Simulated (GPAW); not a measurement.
An input for GPAW 26.7.0 (MgF2 (Sellaite)):

```python
import json
import numpy as np
from gpaw.mpi import world
from gpaw import GPAW

calc = GPAW('gs.gpw').fixed_density(kpts={'size': (4, 4, 6), 'gamma': True},
    parallel={'domain': 1, 'band': 1},
    txt='nscf.txt')
calc.diagonalize_full_hamiltonian(nbands=158)
calc.write('full.gpw', mode='all')
res = {}
kpts = calc.get_ibz_k_points()
res['kpts'] = kpts
res['eigenvalues'] = [calc.get_eigenvalues(kpt=k) for k in range(len(kpts))]
res['n_electrons'] = calc.get_number_of_electrons()

if world.rank == 0:
    with open('result.json', 'w') as f:
        json.dump(res, f, default=lambda x: x.tolist())
```

```sh
mpirun -n 4 gpaw python run.py
```

The stored states that it reads are on a 4×4×6 mesh. The structure is tetragonal, space group P4_2/mnm (No. 136). Conventional cell: a = 4.625 Å, b = 4.625 Å, c = 3.052 Å, α = 90.00°, β = 90.00°, γ = 90.00°. Nearest to Mg lie 6 F at 1.98 to 2.00 Å. Nearest to F lie 3 Mg at 1.98 to 2.00 Å. Farther neighbours and most contacts between anions are not listed.

Question: Estimate wall time and host memory on 4 MPI ranks of Arm Neoverse V2, shared host.

It took 74 s; on shared hardware allow 37 s to 2.5 min. Peak host memory was 2.4 GiB.

[Paths, hosts, dates, memory and timing lines, banners, echoed tables and standing remarks are left out of the program output.]

[Logs are printed without paths, hosts, clocks, repeated set-up lines and the standing remarks that a program may print on its own settings, such as how far it seeks lower states.]

[Runs of the session that timed out or met a known fault of the program may be left out.]

[Hosts, paths, dates, database ids (printed as entryN), source tags and the programs' standing remarks are cut or masked in the printed files.]
